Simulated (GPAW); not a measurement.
# Ti K ELNES/XANES of LiTiO2 (R3m) from DFT

How does the Ti K edge of LiTiO2 (R3m) move when the bonds are compressed or stretched?

Program: GPAW 26.7.0. Level of theory: X-ray absorption from dipole matrix elements to empty bands, plane-wave PAW LDA. Results are calculated unless marked as measured.

Report form: the programs' logs are mostly left out.

**1. The structure**

The structure is trigonal, space group R3m (No. 160). Conventional cell: a = 2.917 Å, b = 2.917 Å, c = 15.678 Å, α = 90.00°, β = 90.00°, γ = 120.00°. Nearest to Ti lie 6 O at 2.06 to 2.07 Å. O has 3 Ti at 2.07 Å and 3 Li at 2.13 Å nearest. O has 3 Ti at 2.06 Å and 3 Li at 2.28 Å nearest. Nearest to Li lie 6 O at 2.13 to 2.28 Å. Farther neighbours and most contacts between anions are not listed.

**2. Ground state of the crystal**

A plain self-consistent run shows whether there is a gap, which decides the set-up of the core-hole run.

File scf.py:

```python
import numpy as np
from ase import Atoms
from ase.parallel import parprint, paropen
from gpaw import GPAW, PW, FermiDirac, Mixer, MixerDif, setup_paths
from gpaw.test import gen
setup_paths.insert(0, '.')
gen('Ti', name='nch1s', xcname='LDA', corehole=(1, 0, 0), write_xml=True)
from gpaw.mpi import world
world.barrier()

atoms = Atoms('TiO2Li',
    cell=[[1.45871281, 0.84218824, 5.22609084],
     [-1.45871281, 0.84218824, 5.22609084],
     [0, -1.68437647, 5.22609084]],
    scaled_positions=[[0.001256, 0.001256, 0.001256],
     [0.411449, 0.411449, 0.411449],
     [0.592647, 0.592647, 0.592647],
     [0.827982, 0.827982, 0.827982]],
    pbc=True)
atoms.calc = calc = GPAW(legacy_gpaw=True, mode=PW(500), xc='LDA', setups={0: 'nch1s'},
    kpts={'size': (10, 10, 10), 'gamma': True}, occupations=FermiDirac(0.05),
    charge=0, mixer=Mixer(0.1, 5, 50), maxiter=150,
    convergence={'density': 0.0001}, txt='scf.txt')
energy = atoms.get_potential_energy() + calc.get_reference_energy()
ef = calc.get_fermi_level()
out = dict(energy=energy, fermi=ef, forces=atoms.get_forces().tolist())
parprint(f'all-electron energy {energy:.4f} eV, Fermi level {ef:.4f} eV')
ev = np.array([[calc.get_eigenvalues(k, s) for k in range(len(calc.get_ibz_k_points()))] for s in range(calc.get_number_of_spins())])
out['homo'], out['lumo'], out['counts'] = ev[ev < ef].max(), ev[ev > ef].min(), sorted(set((ev < ef).sum((0, 2)).tolist()))
out['filled'] = (ev[:, 0] < ef).sum(1).tolist()
import json
with paropen('out.json', 'w') as f:
    json.dump(out, f)
```

On the command line:

```bash
> OMP_NUM_THREADS=1 mpirun -n 2 gpaw python scf.py
```

Elapsed: 2.2 min, on 2 MPI ranks of Arm Neoverse V2, shared host; peak memory 0.3 GiB.

The mesh shows no gap, so the system is treated as a metal and the core electron is put at the Fermi level (neutral cell).

**3. Supercell without a hole, the energy reference**

The photon energy needs a difference of total energies, so the cell and mesh of the coming hole run are first run without a hole.

Edit scf.py of step 2 so:

```diff
@@ -10,13 +10,25 @@
 
-atoms = Atoms('TiO2Li',
-    cell=[[1.45871281, 0.84218824, 5.22609084],
-     [-1.45871281, 0.84218824, 5.22609084],
-     [0, -1.68437647, 5.22609084]],
-    scaled_positions=[[0.001256, 0.001256, 0.001256],
-     [0.411449, 0.411449, 0.411449],
-     [0.592647, 0.592647, 0.592647],
-     [0.827982, 0.827982, 0.827982]],
+atoms = Atoms('Ti4O8Li4',
+    cell=[[-5.83485126, 0, 0],
+     [2.91742563, -5.05312942, 0],
+     [2.91742563, -1.68437647, 5.22609084]],
+    scaled_positions=[[0.001256, 0.998744, 0.003768],
+     [0.501256, 0.498744, 0.003768],
+     [0.501256, 0.998744, 0.003768],
+     [0.001256, 0.498744, 0.003768],
+     [0.411449, 0.588551, 0.234347],
+     [0.911449, 0.088551, 0.234347],
+     [0.911449, 0.588551, 0.234347],
+     [0.411449, 0.088551, 0.234347],
+     [0.592647, 0.407353, 0.777941],
+     [0.092647, 0.907353, 0.777941],
+     [0.092647, 0.407353, 0.777941],
+     [0.592647, 0.907353, 0.777941],
+     [0.827982, 0.172018, 0.483946],
+     [0.327982, 0.672018, 0.483946],
+     [0.327982, 0.172018, 0.483946],
+     [0.827982, 0.672018, 0.483946]],
     pbc=True)
 atoms.calc = calc = GPAW(legacy_gpaw=True, mode=PW(500), xc='LDA', setups={0: 'nch1s'},
-    kpts={'size': (10, 10, 10), 'gamma': True}, occupations=FermiDirac(0.05),
+    kpts={'size': (4, 4, 4), 'gamma': True}, occupations=FermiDirac(0.1),
     charge=0, mixer=Mixer(0.1, 5, 50), maxiter=150,
```

Run time: 2.1 min. Hardware: 2 MPI ranks; peak memory 0.4 GiB; 4.1 min of CPU time.

Reference energy: -109842.281 eV with the cores included.

**4. Spectrum with XCH, Ti atom 1**

The holes are 5.8 Å apart. In GPAW the data set carries the hole's charge, so charge=0 means a charged cell and charge=-1 a neutral one. The excited electron is kept in the cell, where it fills the lowest empty states and screens the hole. After the field has converged, empty bands are computed with the density fixed and the dipole matrix elements are summed.

The absorber has 3 O at 2.06 Å and 3 O at 2.07 Å (octahedral, site symmetry 3m).

File xas.py:

```python
import numpy as np
from ase import Atoms
from ase.parallel import parprint, paropen
from gpaw import GPAW, PW, FermiDirac, Mixer, MixerDif, setup_paths
from gpaw.test import gen
setup_paths.insert(0, '.')
gen('Ti', name='fch1s', xcname='LDA', corehole=(1, 0, 1), write_xml=True)
from gpaw.mpi import world
world.barrier()

atoms = Atoms('Ti4O8Li4',
    cell=[[-5.83485126, 0, 0],
     [2.91742563, -5.05312942, 0],
     [2.91742563, -1.68437647, 5.22609084]],
    scaled_positions=[[0.001256, 0.998744, 0.003768],
     [0.501256, 0.498744, 0.003768],
     [0.501256, 0.998744, 0.003768],
     [0.001256, 0.498744, 0.003768],
     [0.411449, 0.588551, 0.234347],
     [0.911449, 0.088551, 0.234347],
     [0.911449, 0.588551, 0.234347],
     [0.411449, 0.088551, 0.234347],
     [0.592647, 0.407353, 0.777941],
     [0.092647, 0.907353, 0.777941],
     [0.092647, 0.407353, 0.777941],
     [0.592647, 0.907353, 0.777941],
     [0.827982, 0.172018, 0.483946],
     [0.327982, 0.672018, 0.483946],
     [0.327982, 0.172018, 0.483946],
     [0.827982, 0.672018, 0.483946]],
    pbc=True)
atoms.calc = calc = GPAW(legacy_gpaw=True, mode=PW(500), xc='LDA', setups={0: 'fch1s'},
    kpts={'size': (4, 4, 4), 'gamma': True}, occupations=FermiDirac(0.1),
    charge=-1, mixer=Mixer(0.1, 5, 50), maxiter=150,
    convergence={'density': 0.0001}, txt='scf.txt')
energy = atoms.get_potential_energy() + calc.get_reference_energy()
ef = calc.get_fermi_level()
out = dict(energy=energy, fermi=ef, forces=atoms.get_forces().tolist())
parprint(f'all-electron energy {energy:.4f} eV, Fermi level {ef:.4f} eV')
ev = np.array([[calc.get_eigenvalues(k, s) for k in range(len(calc.get_ibz_k_points()))] for s in range(calc.get_number_of_spins())])
out['homo'], out['lumo'], out['counts'] = ev[ev < ef].max(), ev[ev > ef].min(), sorted(set((ev < ef).sum((0, 2)).tolist()))
out['filled'] = (ev[:, 0] < ef).sum(1).tolist()

from ase.units import Ha
from gpaw.xas import dipole_matrix_elements
nb = int(calc.get_number_of_electrons() / 2) + 115
top, nb = nb, nb + 8 + nb // 12
nscf = calc.fixed_density(kpts={'size': (5, 5, 5), 'gamma': True}, nbands=nb,
    convergence={'bands': top, 'eigenstates': 1e-5}, maxiter=60, txt='nscf.txt')
cell = atoms.cell.array
ops = [cell.T @ U.T @ np.linalg.inv(cell.T) for U in nscf.wfs.kd.symmetry.op_scc]
E = np.arange(-6, 34, 0.1)
fwhm = np.interp(E, [4, 25], [0.94, 3.5])
Y, X, zero, highest = 0, 0, 1e9, 1e9
for spin in range(nscf.get_number_of_spins()):
    wfs = nscf.wfs
    A = dipole_matrix_elements(wfs.setups[0])
    eps = np.zeros((wfs.kd.nibzkpts, nb))
    d = np.zeros((3, A.shape[1], wfs.kd.nibzkpts, nb), complex)
    for kpt in wfs.kpt_u:
        if kpt.s == spin and 0 in kpt.P_ani:
            eps[kpt.k] = kpt.eps_n * Ha
            d[:, :, kpt.k] = (kpt.weight * wfs.nspins / 2) ** 0.5 * np.inner(A, kpt.P_ani[0])
    world.sum(eps)
    world.sum(d)
    T = np.einsum('amkn,bmkn->abkn', d, d.conj()).real
    T = sum(np.einsum('ai,ijkn,bj->abkn', R, T, R) for R in ops) / len(ops)
    empty = eps > ef
    zero, highest = min(zero, eps[empty].min()), min(highest, eps[:, top - 1].min())
    lines = [(eps, T, empty)] if spin == 0 else lines + [(eps, T, empty)]
for eps, T, empty in lines:
    f = np.einsum('aakn->akn', T).reshape(3, -1)
    x = eps.ravel() - zero
    w = np.interp(x, E, fwhm) / 2.35482
    g = np.exp(-0.5 * ((E[:, None] - x) / w) ** 2) / (w * (2 * np.pi) ** 0.5)
    Y = Y + (f * empty.ravel()) @ g.T
    X = X + (f * ~empty.ravel()) @ g.T
out.update(E=E.round(2).tolist(), xas=Y.tolist(), xes=X.tolist(), zero=zero, valid=highest - zero, nk=len(eps), nb=nb)
for i in range(0, len(E), 10):
    parprint(f'{E[i]:7.2f}', *(f'{v:10.3e}' for v in Y[:, i]))
import json
with paropen('out.json', 'w') as f:
    json.dump(out, f)
```

On the command line:

```bash
> OMP_NUM_THREADS=1 mpirun -n 2 gpaw python xas.py
```

It took 8.3 min on 2 MPI ranks; peak memory 0.76 GiB.

The Ti K spectrum, Ti atom 1, excited-electron core hole (neutral cell) (energy from the lowest empty level; intensity scaled to a mean of 1 over the first 20 eV; polarised curves are means over the symmetry-equivalent atoms):

```
E (eV)  isotropic  ε ⊥ c  ε ∥ c
 -2.00       0.00   0.00   0.00
 -1.25       0.00   0.00   0.00
 -0.50       0.00   0.00   0.00
  0.25       0.01   0.01   0.00
  1.00       0.01   0.01   0.01
  1.75       0.02   0.02   0.03
  2.50       0.05   0.04   0.07
  3.25       0.05   0.06   0.05
  4.00       0.04   0.05   0.02
  4.75       0.19   0.23   0.09
  5.50       0.45   0.53   0.30
  6.25       0.36   0.32   0.44
  7.00       0.42   0.40   0.47
  7.75       0.94   1.17   0.49
  8.50       1.17   1.49   0.54
  9.25       0.90   0.86   0.98
 10.00       0.75   0.45   1.37
 10.75       0.72   0.53   1.11
 11.50       0.89   0.91   0.83
 12.25       1.18   1.26   1.03
 13.00       1.47   1.48   1.46
 13.75       1.65   1.60   1.76
 14.50       1.65   1.54   1.86
 15.25       1.56   1.46   1.75
 16.00       1.60   1.66   1.48
 16.75       1.95   2.25   1.35
 17.50       2.39   2.82   1.52
 18.25       2.50   2.83   1.85
 19.00       2.21   2.25   2.13
 19.75       1.79   1.59   2.19
 20.50       1.47   1.21   2.01
 21.25       1.27   1.06   1.71
 22.00       1.14   0.98   1.46
 22.75       1.06   0.93   1.34
 23.50       1.03   0.87   1.34
 24.25       1.01   0.82   1.39
 25.00       0.99   0.78   1.42
 25.75       0.96   0.76   1.37
 26.50       0.93   0.76   1.28
 27.25       0.93   0.80   1.18
 28.00       0.96   0.89   1.10
 28.75       1.04   1.03   1.04
 29.50       1.11   1.18   0.98
 30.25       1.16   1.30   0.90
 31.00       1.17   1.36   0.80
 31.75       1.14   1.36   0.71
```

Main maxima below 30 eV (height): 5.6 eV (0.46), 8.4 eV (1.19), 14.1 eV (1.67) and 18.1 eV (2.52). A K edge sees empty p states. The first eV above the zero hold little dipole weight, as the lowest empty bands are of d character; the main edge, of 4p character, rises through 0.6 near 7 eV above the zero.

The total-energy difference is 4970.65 eV. One term is added: -22.68 eV, since the hole is spin-paired here and a spin-polarised one costs that much less in the free atom (computed apart). The photon energy is then 4947.97 eV. The tabulated edge of the element is 4966 eV. The functional leaves an error in such absolute values: in the free atom LDA prices this hole 13.2 eV below PBE (computed apart), and PBE is itself good to a few eV.

**5. Supercell without a hole, the energy reference**

The cell changes for the next run, so it gets a reference energy of its own.

The cell differs from the one that the last finished run ended in (a 5.835 → 5.716 Å, b 5.835 → 5.716 Å, c 6.218 → 6.091 Å).

Edit scf.py of step 3 so:

```diff
@@ -11,5 +11,5 @@
 atoms = Atoms('Ti4O8Li4',
-    cell=[[-5.83485126, 0, 0],
-     [2.91742563, -5.05312942, 0],
-     [2.91742563, -1.68437647, 5.22609084]],
+    cell=[[-5.71573924, 0, 0],
+     [2.85786962, -4.94997538, 0],
+     [2.85786962, -1.64999179, 5.11940599]],
     scaled_positions=[[0.001256, 0.998744, 0.003768],
```

On the command line:

```bash
> OMP_NUM_THREADS=1 mpirun -n 2 gpaw python scf.py
```

Wall time 89 s (2 MPI ranks); peak memory 0.37 GiB.

Reference energy: -109842.637 eV with the cores included.

**6. Spectrum with XCH, Ti atom 1**

Shorter bonds are expected to push antibonding states and scattering resonances up, and longer ones down; the cell is scaled to test that.

Changed against the first core-hole run: volume scale from 1 to 0.94.

Edit xas.py of step 4 so:

```diff
@@ -11,5 +11,5 @@
 atoms = Atoms('Ti4O8Li4',
-    cell=[[-5.83485126, 0, 0],
-     [2.91742563, -5.05312942, 0],
-     [2.91742563, -1.68437647, 5.22609084]],
+    cell=[[-5.71573924, 0, 0],
+     [2.85786962, -4.94997538, 0],
+     [2.85786962, -1.64999179, 5.11940599]],
     scaled_positions=[[0.001256, 0.998744, 0.003768],
@@ -45,3 +45,3 @@
 from gpaw.xas import dipole_matrix_elements
-nb = int(calc.get_number_of_electrons() / 2) + 115
+nb = int(calc.get_number_of_electrons() / 2) + 109
 top, nb = nb, nb + 8 + nb // 12
```

On the command line:

```bash
> OMP_NUM_THREADS=1 mpirun -n 2 gpaw python xas.py
```

Wall time 5.8 min (2 MPI ranks); peak memory 0.72 GiB.

```csv
E (eV),first run,this run
-2.0,0.00,0.00
-1.0,0.00,0.00
0.0,0.01,0.01
1.0,0.01,0.01
2.0,0.03,0.03
3.0,0.06,0.06
4.0,0.04,0.04
5.0,0.28,0.20
6.0,0.41,0.46
7.0,0.42,0.33
8.0,1.10,0.93
9.0,1.00,1.28
10.0,0.75,0.89
11.0,0.75,0.75
12.0,1.08,0.92
13.0,1.47,1.31
14.0,1.67,1.68
15.0,1.59,1.72
16.0,1.60,1.57
17.0,2.11,1.73
18.0,2.52,2.33
19.0,2.21,2.61
20.0,1.67,2.21
21.0,1.33,1.70
22.0,1.14,1.40
23.0,1.05,1.23
24.0,1.02,1.15
25.0,0.99,1.12
26.0,0.95,1.10
27.0,0.93,1.05
28.0,0.96,1.01
29.0,1.06,1.03
30.0,1.15,1.12
31.0,1.17,1.22
32.0,1.13,1.24
```

Against the first run the r.m.s. difference is 16 %. A shift of +0.6 eV leaves 9 %. The highest intensity below 24 eV goes from 18.1 eV (2.52) to 18.9 eV (2.62).

The photon energy of the zero moves by -0.16 eV.

**7. Supercell without a hole, the energy reference**

The cell differs from the one that the last finished run ended in (a 5.716 → 5.893 Å, b 5.716 → 5.893 Å, c 6.091 → 6.279 Å).

Edit scf.py of step 5 so:

```diff
@@ -11,5 +11,5 @@
 atoms = Atoms('Ti4O8Li4',
-    cell=[[-5.71573924, 0, 0],
-     [2.85786962, -4.94997538, 0],
-     [2.85786962, -1.64999179, 5.11940599]],
+    cell=[[-5.89262582, 0, 0],
+     [2.94631291, -5.10316365, 0],
+     [2.94631291, -1.70105455, 5.27783768]],
     scaled_positions=[[0.001256, 0.998744, 0.003768],
```

On the command line:

```bash
> OMP_NUM_THREADS=1 mpirun -n 2 gpaw python scf.py
```

The job ended after 2.1 min (2 MPI ranks; peak memory 0.39 GiB; 4.3 min of CPU time).

Reference energy: -109841.860 eV with the cores included.

**8. Spectrum with XCH, Ti atom 1**

Changed against the first core-hole run: volume scale from 1 to 1.03.

Edit xas.py of step 6 so:

```diff
@@ -11,5 +11,5 @@
 atoms = Atoms('Ti4O8Li4',
-    cell=[[-5.71573924, 0, 0],
-     [2.85786962, -4.94997538, 0],
-     [2.85786962, -1.64999179, 5.11940599]],
+    cell=[[-5.89262582, 0, 0],
+     [2.94631291, -5.10316365, 0],
+     [2.94631291, -1.70105455, 5.27783768]],
     scaled_positions=[[0.001256, 0.998744, 0.003768],
@@ -45,5 +45,5 @@
 from gpaw.xas import dipole_matrix_elements
-nb = int(calc.get_number_of_electrons() / 2) + 109
+nb = int(calc.get_number_of_electrons() / 2) + 117
 top, nb = nb, nb + 8 + nb // 12
-nscf = calc.fixed_density(kpts={'size': (5, 5, 5), 'gamma': True}, nbands=nb,
+nscf = calc.fixed_density(kpts={'size': (4, 4, 4), 'gamma': True}, nbands=nb,
     convergence={'bands': top, 'eigenstates': 1e-5}, maxiter=60, txt='nscf.txt')
```

On the command line:

```bash
> OMP_NUM_THREADS=1 mpirun -n 2 gpaw python xas.py
```

Wall time 6.3 min (2 MPI ranks); peak memory 0.64 GiB; 13 min of CPU time.

| E (eV) | first run | this run |
| --- | --- | --- |
| -2.0 | 0.00 | 0.00 |
| -1.0 | 0.00 | 0.00 |
| 0.0 | 0.01 | 0.00 |
| 1.0 | 0.01 | 0.01 |
| 2.0 | 0.03 | 0.04 |
| 3.0 | 0.06 | 0.05 |
| 4.0 | 0.04 | 0.05 |
| 5.0 | 0.28 | 0.35 |
| 6.0 | 0.41 | 0.37 |
| 7.0 | 0.42 | 0.54 |
| 8.0 | 1.10 | 1.13 |
| 9.0 | 1.00 | 0.85 |
| 10.0 | 0.75 | 0.72 |
| 11.0 | 0.75 | 0.81 |
| 12.0 | 1.08 | 1.19 |
| 13.0 | 1.47 | 1.55 |
| 14.0 | 1.67 | 1.63 |
| 15.0 | 1.59 | 1.54 |
| 16.0 | 1.60 | 1.75 |
| 17.0 | 2.11 | 2.32 |
| 18.0 | 2.52 | 2.42 |
| 19.0 | 2.21 | 1.90 |
| 20.0 | 1.67 | 1.44 |
| 21.0 | 1.33 | 1.18 |
| 22.0 | 1.14 | 1.03 |
| 23.0 | 1.05 | 0.99 |
| 24.0 | 1.02 | 0.97 |
| 25.0 | 0.99 | 0.93 |
| 26.0 | 0.95 | 0.89 |
| 27.0 | 0.93 | 0.91 |
| 28.0 | 0.96 | 0.99 |
| 29.0 | 1.06 | 1.09 |
| 30.0 | 1.15 | 1.14 |
| 31.0 | 1.17 | 1.12 |
| 32.0 | 1.13 | 1.05 |

This run also has another mesh (4×4×4 against 5×5×5), so the 9 % r.m.s. difference can't be laid on the changed setting alone. The highest intensity below 24 eV goes from 18.1 eV (2.52) to 17.6 eV (2.48).

The photon energy of the zero moves by +0.07 eV.

**9. Supercell without a hole, the energy reference**

The cell differs from the one that the last finished run ended in (a 5.893 → 5.949 Å, b 5.893 → 5.949 Å, c 6.279 → 6.340 Å).

Edit scf.py of step 7 so:

```diff
@@ -11,5 +11,5 @@
 atoms = Atoms('Ti4O8Li4',
-    cell=[[-5.89262582, 0, 0],
-     [2.94631291, -5.10316365, 0],
-     [2.94631291, -1.70105455, 5.27783768]],
+    cell=[[-5.94928916, 0, 0],
+     [2.97464458, -5.15223555, 0],
+     [2.97464458, -1.71741185, 5.32858923]],
     scaled_positions=[[0.001256, 0.998744, 0.003768],
```

On the command line:

```bash
> OMP_NUM_THREADS=1 mpirun -n 2 gpaw python scf.py
```

Wall time 2.2 min (2 MPI ranks); peak memory 0.4 GiB; 4.4 min of CPU time.

Reference energy: -109841.362 eV with the cores included.

[end of part 1 of 2]

[Logs are printed without paths, hosts, clocks, repeated set-up lines and the standing remarks that a program may print on its own settings, such as how far it seeks lower states.]

[Hosts, paths, dates, database ids (printed as entryN), source tags and the programs' standing remarks are cut or masked in the printed files.]

[Lists of maxima count a maximum above −3 eV only where it reaches 4 % of the highest in the window and stands out from its surroundings by 2 % of it (1.5 % where it reaches 55 %); shoulders and weaker maxima are passed over, and of the rest the first, up to two pre-edge ones and the few strongest are named.]
